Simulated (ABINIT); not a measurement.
Two runs on AgBr (Bromargyrite).

It takes space group Fm-3m (No. 225, cubic). The conventional cell has a = 5.774 Å, b = 5.774 Å, c = 5.774 Å, α = 90.00°, β = 90.00°, γ = 90.00°. Nearest to Ag lie 6 Br at 2.89 Å. Nearest to Br lie 6 Ag at 2.89 Å. Farther neighbours and most contacts between anions are not listed.

```
Ag Br
1.0
     0.00000    2.88725    2.88725
     2.88725    0.00000    2.88725
     2.88725    2.88725    0.00000
Ag Br
1 1
Direct
  0.00000 0.00000 0.00000
  0.50000 0.50000 0.50000
```

The cell and positions come from the Crystallography Open Database and are kept as given unless a step says otherwise.

The first (ABINIT, G0W0 on PBE, norm-conserving files, 4×4×4 mesh, 139 bands, screening to 163.3 eV, Godby-Needs plasmon pole) moved the gap on the mesh from 0.68 eV to 1.64 eV.

Question: What gap does the second give (ABINIT, evGW0 on PBE, norm-conserving files, 4×4×4 mesh, 139 bands, screening to 163.3 eV, Godby-Needs plasmon pole, carried to self-consistency)?

1.81 eV, that is +0.17 eV from the first. Updating the levels in G widens the gap a little.

The 4×4×4 mesh is coarse for this cell, which bears on the long-range parts of exchange and screening.

A d shell, filled or nearly so, lies near the gap. One-shot GW converges very slowly in bands there, not always from below, and on a semilocal start the gap tends to come out low; starts rich in exact exchange can overshoot instead.

Measured cost of this study's runs, whether or not they are used above (ABINIT, PBE, AgBr, 2 atoms, cutoff 37 Ha), all on 8 MPI ranks of Arm Neoverse V2, shared host:

| run | k-mesh | bands | screening cutoff | frequencies | runs | wall time |
| --- | --- | --- | --- | --- | --- | --- |
| SCF | 6×6×6 | – | – | – | 1 | 6.7 s |
| states at fixed density | 4×4×4 | 147 | – | – | 1 | 30 s |
| screening | 4×4×4 | 139 | 6 Ha | plasmon pole | 1 | 20 s |
| G0W0 self-energy | 4×4×4 | 139 | 6 Ha | plasmon pole | 1 | 7.8 s |
| evGW0 self-energy, one cycle | 4×4×4 | 139 | 6 Ha | plasmon pole | 3 | 2.1 min each |

Each time is that of one step. Some steps read the files of earlier runs, which need not all be listed here.

[Paths, hosts, dates, memory and timing lines, banners, echoed tables and standing remarks are left out of the program output.]

[Logs are printed without paths, hosts, clocks, repeated set-up lines and the standing remarks that a program may print on its own settings, such as how far it seeks lower states.]

[Runs of the session that timed out or met a known fault of the program may be left out.]

[Hosts, paths, dates, database ids (printed as entryN), source tags and the programs' standing remarks are cut or masked in the printed files.]

[G0W0 gaps are taken among the corrected bands and points alone; a level outside them can change the order at an edge.]

[Where the unnamed code stands beside ABINIT at settings called matched, ABINIT's density can come from a denser mesh and the files from another edition; pairs whose starting gaps differed by over 0.03 eV were left out, so agreement reads better than it is.]
